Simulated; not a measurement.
## TaC (Fm-3m): phonon-mediated transition temperature

Wanted: λ, ω_log and Tc of TaC (Fm-3m). The cell shown first is a relaxed one, from steps not shown here.

Method: DFT PBE, scalar-relativistic, plane waves, PAW; PAW set soft_1.

**What experiment says.**

For TaC (single crystal grown from Co flux, possibly slightly carbon deficient), “Superconductivity in centrosymmetric topological superconductor candidate TaC” (2021, arxiv:2102.02003) gives, by magnetic susceptibility: superconducting transition temperature (Tc from magnetic susceptibility onset construction at 20 Oe) 10.3 K.

### Step 1. The cell after earlier relaxation steps

It takes space group Fm-3m (No. 225, cubic). The conventional cell has a = 4.476 Å, b = 4.476 Å, c = 4.476 Å, α = 90.00°, β = 90.00°, γ = 90.00°. Nearest to Ta lie 6 C at 2.24 Å. Nearest to C lie 6 Ta at 2.24 Å. Farther neighbours are not listed.

Structure file:

```cif
data_structure
_symmetry_space_group_name_H-M 'P 1'
_symmetry_Int_Tables_number 1
_cell_length_a 3.1648
_cell_length_b 3.1648
_cell_length_c 3.1648
_cell_angle_alpha 60.000
_cell_angle_beta 60.000
_cell_angle_gamma 60.000
_cell_volume 22.42
loop_
_atom_site_label
_atom_site_type_symbol
_atom_site_fract_x
_atom_site_fract_y
_atom_site_fract_z
_atom_site_occupancy
Ta1 Ta 0.00000 0.00000 0.00000 1
C2 C 0.50000 0.50000 0.50000 1
```

### Step 2. Resistivity: q 4×4×4, k 12×12×12, scattering 20×20×20

The run that gives the couplings also evaluates McMillan's and Allen and Dynes's formulas and, where asked, the Eliashberg equations, over a range of μ*.

input.yaml reads:

```yaml
crystal:
  lattice:
    - [0.0, 2.2378791417, 2.2378791417]
    - [2.2378791417, 0.0, 2.2378791417]
    - [2.2378791417, 2.2378791417, 0.0]
  atoms:
    - { symbol: Ta, position: [0.0, 0.0, 0.0] }
    - { symbol: C, position: [0.5, 0.5, 0.5] }
kpoints:
  mp_grid: { grid: [12, 12, 12] }
hamiltonian:
  xc: pbe
  pseudopotentials: { kind: paw, paw: { folder: soft_1 } }
scf:
  occupations: { method: methfessel_paxton, width: 0.2 }
output:
  eigenvalues: true
phonons:
  method: dfpt
  qmesh: [4, 4, 4]
  temperatures: { t_max: 1000, t_step: 50 }
  qpath:
    path:
      - [[0.0, 0.0, 0.0], [0.5, 0.0, 0.5], [0.625, 0.25, 0.625]]
      - [[0.375, 0.375, 0.75], [0.0, 0.0, 0.0], [0.5, 0.5, 0.5], [0.5, 0.25, 0.75], [0.5, 0.0, 0.5]]
    npoints: 6
  electrical_resistivity:
    mesh: [20, 20, 20]
    temperatures: [20.0, 50.0, 80.0, 100.0, 150.0, 200.0, 273.0, 300.0, 400.0, 500.0, 600.0, 800.0]
  superconductivity: { mesh: [20, 20, 20] }
```

Launch:

```bash
$ dft run input.yaml --threads 16 --pin off --max-ram 92160MiB --backend cuda --events-out ev --progress --plain --runs-dir out --max-vram 78GiB
```

Numbers of over 12 decimals in the logs are rounded to 6 here.

Log:

```text
Engine: dft, aarch64-unknown-linux-gnu
Pseudopotentials: kind: paw
Pseudopotential: Ta, paw, valence charge 13, recommended cutoff 420 eV (normal), soft_1/Ta.paw
Pseudopotential: C, paw, valence charge 4, recommended cutoff 420 eV (normal), soft_1/C.paw
Functional definition: PBE
  parameter kappa = 0.804
  parameter beta = 0.066725
  exchange = pbe_x(kappa = kappa, mu = beta*pi^2/3)
  correlation = pbe_c(beta = beta)
[...]
Crystal: 2 atoms, lattice volume = 22.415 Å³
Basis set: ecut = 420 eV, 411 PW (Γ), exchange–correlation on 48×48×48 points (8 copies of the dense FFT grid, shifted against one another)
Bands: 13, of which v1, the nominal top of the filled ones, is band 9 counted from 1 (8 counted from 0)
Symmetry: 48 space group operations
k-points: 72 of 1728
Non-local potential: Ta, projectors of the file, l = 0: 3, l = 1: 2, l = 2: 2, l = 3: 1
Non-local potential: C, projectors of the file, l = 0: 2, l = 1: 2, l = 2: 1
PAW form: soft (Blöchl's): semilocal exchange-correlation on the pseudo side does not see the compensation charge
PAW one-centre angular grid: Ta, 590 points (default); XC on 64 Gauss nodes
PAW one-centre angular grid: C, 110 points (default); XC on 64 Gauss nodes
Initial density: superposition of atomic densities (chi_scale 0.1, normalization cell, long waves kept (reshape's long-wave potential 0.00 eV rms))
Initial wavefunctions: pseudopotential atomic-orbital guess
[...]
Functional: x = pbe(κ = 0.804, μ = 0.219515), c = pbe(β = 0.066725)
[...]
SCF iter   1: F=—  HF=-10186.341300 eV  |F-HF|=—  |Δ(HF+E_count)|=         —  Δρ=1.10e-1  dr2=3.85e0  ethr=3.10e-3  ⟨swp⟩=5.0  Hψ=10469  notcnv=0
automatic band count: the SCF goes on with 17 bands, as 13 were too few: they end inside the smearing window of the response
preconditioner: auto → none  [metal: Δε(μ)=0.067 eV  Ē_g=15.087 eV  σ=0.200 eV  W_gap=0.28  n_scr=8 (ndim 8)  ℏωp=23.5 eV  f_vac=0.000  D(μ)=0.48/eV (n_scr^D=0)  sad-step TF]
SCF iter   2: F=—  HF=-10185.922597 eV  |F-HF|=—  |Δ(HF+E_count)|=   4.19e-1  S|Δr|=    0.00e0  Δρ=8.22e-2  dr2=2.18e0  ethr=3.10e-3  ⟨swp⟩=1.7  Hψ=1876  notcnv=0  defer=72
[...]
SCF iter   9: F=-10185.371760 eV  HF=-10185.371760 eV  |F-HF|=0.00e0  |Δ(HF+E_count)|=  2.36e-11  S|Δr|=    0.00e0  Δρ=2.56e-8  dr2=7.42e-14  ethr=1.00e-12  ⟨swp⟩=8.7  Hψ=5114  notcnv=0
SCF 1 converged in 9 iterations: F = -10185.371760 eV  dr2 = 7.42e-14
  greatest PAW one-centre occupation: 0.999 electrons in one spin orbital (limit 2), on the Ta atom at site 0 (counted from 0), in its partial waves of l = 0
phonons: the bands overlap, so this run is a metal and interpolates without the dipole-dipole term. If the crystal is really an insulator or semiconductor, its LO-TO splitting is missing
[...]
NSCF: frozen V_eff on 72 k-points, pencils in batches of 32, up to order 68
[...]
NSCF: frozen V_eff on 72 k-points
[...]
DFPT response loops at q = (0, 0, 0) (fractional): preconditioner auto → Kerker (q_TF=auto, 2.605 Å⁻¹) (partly filled bands, converged f_vac=0.000); β = 1.00, the filter's whole step (`scf.mixing.beta` (0.50) is not read by the response loops under this deck's `scf.mixing.preconditioner`; to damp them name `kerker` or `kerker_dos`, under which they read `scf.mixing.beta`, and type it under 1.00, their step now; both keys bind the ground state too); Anderson in place of MSR1; while a model of the screening serves, it and β = 1 on shorter waves in the place of filter and β
[...]
NSCF: frozen V_eff on 72 k-points
[...]
DFPT response loops at q = (0, 0, 0.25) (fractional): mixed as the last ones told, above
[...]
DFPT response loops at q = (0, 0, -0.5) (fractional): mixed as the last ones told, above
[...]
DFPT response loops at q = (0, 0.25, 0.25) (fractional): mixed as the last ones told, above
[...]
DFPT response loops at q = (0, 0.25, -0.5) (fractional): mixed as the last ones told, above
[...]
DFPT response loops at q = (0, 0.25, -0.25) (fractional): mixed as the last ones told, above
[...]
DFPT response loops at q = (0, -0.5, -0.5) (fractional): mixed as the last ones told, above
[...]
DFPT response loops at q = (0.25, -0.5, -0.25) (fractional): mixed as the last ones told, above
[...]
SCF 2 converged in 9 iterations: F = -10185.371760 eV  dr2 = 7.52e-14
[...]
SCF converged after 9 iterations
[...]
Hall coefficient in a weak field at 50 K (a third of the trace): -1.392e-10 m³/C (as a tensor it moves by 9.0 % between the two finest meshes); by each state's relaxation time: -1.117e-10 m³/C; by a constant relaxation time: -1.045e-10 m³/C
  mean free path at 80 K (of a tensor a third of its trace): 32.7 nm by what each carries, 28.4 by the Fermi surface alone
  Hall coefficient in a weak field at 80 K (a third of the trace): -1.134e-10 m³/C (as a tensor it moves by 6.7 % between the two finest meshes); by each state's relaxation time: -1.037e-10 m³/C; by a constant relaxation time: -1.038e-10 m³/C
  mean free path at 100 K (of a tensor a third of its trace): 20.3 nm by what each carries, 18.8 by the Fermi surface alone
  Hall coefficient in a weak field at 100 K (a third of the trace): -1.055e-10 m³/C (as a tensor it moves by 6.4 % between the two finest meshes); by each state's relaxation time: -1.010e-10 m³/C; by a constant relaxation time: -1.035e-10 m³/C
  mean free path at 150 K (of a tensor a third of its trace): 10.8 nm by what each carries, 10.3 by the Fermi surface alone
  Hall coefficient in a weak field at 150 K (a third of the trace): -1.012e-10 m³/C (as a tensor it moves by 6.3 % between the two finest meshes); by each state's relaxation time: -9.911e-11 m³/C; by a constant relaxation time: -1.031e-10 m³/C
  mean free path at 200 K (of a tensor a third of its trace): 7.33 nm by what each carries, 7.09 by the Fermi surface alone
  Hall coefficient in a weak field at 200 K (a third of the trace): -1.014e-10 m³/C (as a tensor it moves by 6.2 % between the two finest meshes); by each state's relaxation time: -9.913e-11 m³/C; by a constant relaxation time: -1.030e-10 m³/C
  mean free path at 273 K (of a tensor a third of its trace): 4.94 nm by what each carries, 4.81 by the Fermi surface alone
  Hall coefficient in a weak field at 273 K (a third of the trace): -1.021e-10 m³/C (as a tensor it moves by 5.9 % between the two finest meshes); by each state's relaxation time: -9.932e-11 m³/C; by a constant relaxation time: -1.030e-10 m³/C
  mean free path at 300 K (of a tensor a third of its trace): 4.40 nm by what each carries, 4.29 by the Fermi surface alone
  Hall coefficient in a weak field at 300 K (a third of the trace): -1.022e-10 m³/C (as a tensor it moves by 5.8 % between the two finest meshes); by each state's relaxation time: -9.935e-11 m³/C; by a constant relaxation time: -1.030e-10 m³/C
  mean free path at 400 K (of a tensor a third of its trace): 3.14 nm by what each carries, 3.07 by the Fermi surface alone
  Hall coefficient in a weak field at 400 K (a third of the trace): -1.025e-10 m³/C (as a tensor it moves by 5.6 % between the two finest meshes); by each state's relaxation time: -9.935e-11 m³/C; by a constant relaxation time: -1.030e-10 m³/C
  mean free path at 500 K (of a tensor a third of its trace): 2.45 nm by what each carries, 2.40 by the Fermi surface alone
  Hall coefficient in a weak field at 500 K (a third of the trace): -1.026e-10 m³/C (as a tensor it moves by 5.4 % between the two finest meshes); by each state's relaxation time: -9.935e-11 m³/C; by a constant relaxation time: -1.030e-10 m³/C
  mean free path at 600 K (of a tensor a third of its trace): 2.01 nm by what each carries, 1.97 by the Fermi surface alone
  Hall coefficient in a weak field at 600 K (a third of the trace): -1.027e-10 m³/C (as a tensor it moves by 5.2 % between the two finest meshes); by each state's relaxation time: -9.938e-11 m³/C; by a constant relaxation time: -1.030e-10 m³/C
  mean free path at 800 K (of a tensor a third of its trace): 1.49 nm by what each carries, 1.46 by the Fermi surface alone
  Hall coefficient in a weak field at 800 K (a third of the trace): -1.028e-10 m³/C (as a tensor it moves by 4.7 % between the two finest meshes); by each state's relaxation time: -9.953e-11 m³/C; by a constant relaxation time: -1.030e-10 m³/C
  the resistivity times a path that all electrons share, by the Fermi surface of the deck's mesh alone (a third of the trace): 7.071e-16 Ω·m²
  not converged in the mesh (λ; λ_tr; the resistivity at 20 K by 5.45 %; the resistivity at 50 K by 5.67 %; the resistivity at 80 K by 4.28 %; the resistivity at 100 K by 3.46 %; the resistivity at 150 K by 2.62 %; the resistivity at 200 K by 2.40 %; the resistivity at 273 K by 2.31 %; the resistivity at 300 K by 2.29 %; the resistivity at 400 K by 2.27 %; the resistivity at 500 K by 2.26 %; the resistivity at 600 K  [...]
  vibrations of 64 cells: unjudged by the run; compare a larger repeat
  the changes of the potential over all sites missed a rigid shift's by 0.00 % (the site terms' by 0.00 %)
  at the force constants' own smearing the fine mesh and the k-points of their solves give squared frequencies that differ by 59.1 % of the larger at the most, at (0, 0, -0.5)
--- Superconductivity: potentials and phonons of a 4×4×4 supercell ---
           mesh         λ    ħω_log (meV)  μ* declared at (meV)
       20×20×20    0.7996          21.370               37.613
       10×10×10    0.7723          21.579               37.554
          5×5×5    0.7497          22.271               38.039
  λ by the species' shares of the modes' patterns: Ta 0.6223, C 0.1774
  with the Fermi level up to 82.8 meV (the hardest mode) off, states and modes as they are: density of states 0.3123 to 0.3215 /eV of one spin and cell, λ 0.7895 to 0.8124
  transition temperature on the deck's mesh (K), isotropic and anisotropic, restricted to the Fermi surface (FSR) and over the full bandwidth (FBW), and the last with the density of states resolved in a narrower window:
        μ*   McMillan   Allen–Dynes      iso. FSR      iso. FBW    aniso. FSR    aniso. FBW  narrow window
      0.08     13.178        13.983        12.294        12.293        12.545        12.534         12.540
      0.10     11.610        12.246        10.532        10.531        10.777        10.767         10.772
      0.12     10.104        10.605         8.933         8.933         9.172         9.163          9.167
      0.13      9.378         9.821         8.195         8.195         8.430         8.422          8.424
      0.14      8.671         9.062         7.496         7.497         7.727         7.720          7.722
      0.16      7.321         7.623         6.217         6.218         6.438         6.433          6.434
      0.20      4.910         5.083         4.110         4.114         4.307         4.307          4.306
  isotope coefficients −∂ln Tc/∂ln M under μ* = 0.13, the force constants as they are, of the isotropic transitions restricted to the Fermi surface and over the full bandwidth: Ta 0.448 and 0.448, C -0.022 and -0.022
  gaps at the Fermi level over the full bandwidth under μ* = 0.1, 2.692 K: 1.400 to 1.950 meV
  gaps at the Fermi level over the full bandwidth under μ* = 0.13, 2.105 K: 1.059 to 1.509 meV
  gaps at the Fermi level over the full bandwidth under μ* = 0.16, 1.608 K: 0.757 to 1.144 meV
  not converged in the mesh (λ, the transition temperature): between neighbouring meshes, the two finest first, λ moves by 3.42 % and 2.92 % and the anisotropic transition temperature over the full bandwidth at μ* = 0.13 by 7.19 % and 2.63 %; converged means that the two finest part by at most 2.00 % and 5.00 %
  vibrations of 64 cells: unjudged by the run; compare a larger repeat
  the changes of the potential over all sites missed a rigid shift's by 0.00 % (the site terms' by 0.00 %)
  at the force constants' own smearing the fine mesh and the k-points of their solves give squared frequencies that differ by 59.1 % of the larger at the most, at (0, 0, -0.5)
```

Elapsed: 27 s, on 1 × NVIDIA GB200 with 16 threads of Arm Neoverse V2, shared host; peak memory 3.7 GiB; 3.5 min of CPU time.

Numbers from this step:

```yaml
volume_per_atom: 11.21 Å³/atom
metallic_on_mesh: yes
gap_on_the_k_mesh: 0 eV
zero_point_energy: 0.1349 eV/cell
share_of_imaginary_modes_in_the_plain_interpolation_between_solved_wavevectors: 0
highest_frequency_solved_or_plainly_interpolated: 649.0 cm⁻¹
debye_temperature_second_moment: 802 K
resistivity_at_300_k: 16.48 μΩ cm
coupling_constant_lambda: 0.7996
density_of_states_at_the_fermi_level: 0.3154 states/eV a spin and cell
log_mean_phonon_energy_omega_log: 21.37 meV
transport_coupling_constant_lambda_tr: 1.061, 1.061, 1.061 (xx, yy, zz)
drude_plasma_energy: 8.168, 8.168, 8.168 eV (xx, yy, zz)
resistivity_times_mean_free_path: 7.071, 7.071, 7.071 × 10⁻¹⁶ Ω m² (xx, yy, zz)
second_moment_phonon_energy_omega: 37.61 meV
coupling_lambda_by_branch: 0.288, 0.177, 0.16, 0.0548, 0.0544, 0.0663 (branches by rank of frequency)
```

Transition temperatures:

```
  μ*  McMillan Tc (K)  Allen–Dynes Tc (K)  isotropic Fermi-surface Tc (K)  isotropic full bandwidth Tc (K)  anisotropic Fermi-surface Tc (K)  anisotropic full bandwidth Tc (K)  anisotropic narrow window Tc (K)
0.08             13.2                  14                            12.3                             12.3                              12.5                               12.5                              12.5
 0.1             11.6                12.2                            10.5                             10.5                              10.8                               10.8                              10.8
0.12             10.1                10.6                            8.93                             8.93                              9.17                               9.16                              9.17
0.13             9.38                9.82                            8.19                             8.19                              8.43                               8.42                              8.42
0.14             8.67                9.06                             7.5                              7.5                              7.73                               7.72                              7.72
0.16             7.32                7.62                            6.22                             6.22                              6.44                               6.43                              6.43
 0.2             4.91                5.08                            4.11                             4.11                              4.31                               4.31                              4.31
```

(Continued in part 2 of 2.)

[Logs are printed without paths, hosts, clocks, repeated set-up lines and the standing remarks that a program may print on its own settings, such as how far it seeks lower states.]

[Hosts, paths, dates, database ids (printed as entryN), source tags and the programs' standing remarks are cut or masked in the printed files.]
